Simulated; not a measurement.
System: AlBO3 (R-3c).

```
Al B O
1.0
     2.23190    1.28859    4.58167
    -2.23190    1.28859    4.58167
     0.00000   -2.57718    4.58167
Al B O
2 2 6
Direct
  0.00000 0.00000 0.00000
  0.50000 0.50000 0.50000
  0.25000 0.25000 0.25000
  0.75000 0.75000 0.75000
  0.94098 0.55902 0.25000
  0.25000 0.94098 0.55902
  0.55902 0.25000 0.94098
  0.05902 0.44098 0.75000
  0.75000 0.05902 0.44098
  0.44098 0.75000 0.05902
```

The cell and positions come from the Crystallography Open Database and are kept as given unless a step says otherwise. PAW set soft_2, made with PBE.

Gaps computed with an electronic-structure code without a self-energy: LDA 5.72 eV, PBE 5.94 eV, PBE0 8.71 eV and DDH-PBE0 9.40 eV. The mean ε∞ by PBE perturbation theory is 3.21.

Estimate the G0W0@PBE gap with 4×4×4 mesh, 329 empty bands, screening to 150 eV, default PAW files.

About 8.56 eV: on its mesh the run moves the gap from 5.94 eV by +2.62 eV. Among the scalar-relativistic levels given, PBE0 is nearest (+0.15 eV). One-shot corrections scale roughly with one over ε∞, here 0.31. Bands and cutoff are finite, so the gap is not at the basis limit. The miss can reach some tenths of an eV and take either sign; the mesh is an error of its own.

Wall times in the study that this comes from, which may hold more runs than are used here (AlBO3, 10 atoms, cutoff 420 eV), all on 1 × NVIDIA H100 80GB HBM3 (shared by up to 3 runs) with 3 threads of AMD EPYC 7R13 (Zen 3), shared host:

| run | level | k-mesh | empty bands | screening cutoff | frequencies | wall time |
| --- | --- | --- | --- | --- | --- | --- |
| SCF and bands | PBE | 6×6×6 | – | – | – | 4.7 s |
| G0W0 | PBE | 4×4×4 | 329 | 150 eV | contour deformation | 15 s |
| dielectric response | PBE | 6×6×6 | – | – | – | 25 s |
| SCF and bands | PBE0 | 4×4×4 | – | – | – | 40 s |
| SCF and bands | LDA | 6×6×6 | – | – | – | 11 s |
| SCF and bands | dielectric-dependent PBE0 | 4×4×4 | – | – | – | 60 s |

[Paths, hosts, dates, memory and timing lines, banners, echoed tables and standing remarks are left out of the program output.]

[Logs are printed without paths, hosts, clocks, repeated set-up lines and the standing remarks that a program may print on its own settings, such as how far it seeks lower states.]

[Runs of the session that timed out or met a known fault of the program may be left out.]

[Cells called generated may have been cut or substituted from an entry of the Crystallography Open Database or the Materials Project.]

[Hosts, paths, dates, database ids (printed as entryN), source tags and the programs' standing remarks are cut or masked in the printed files.]
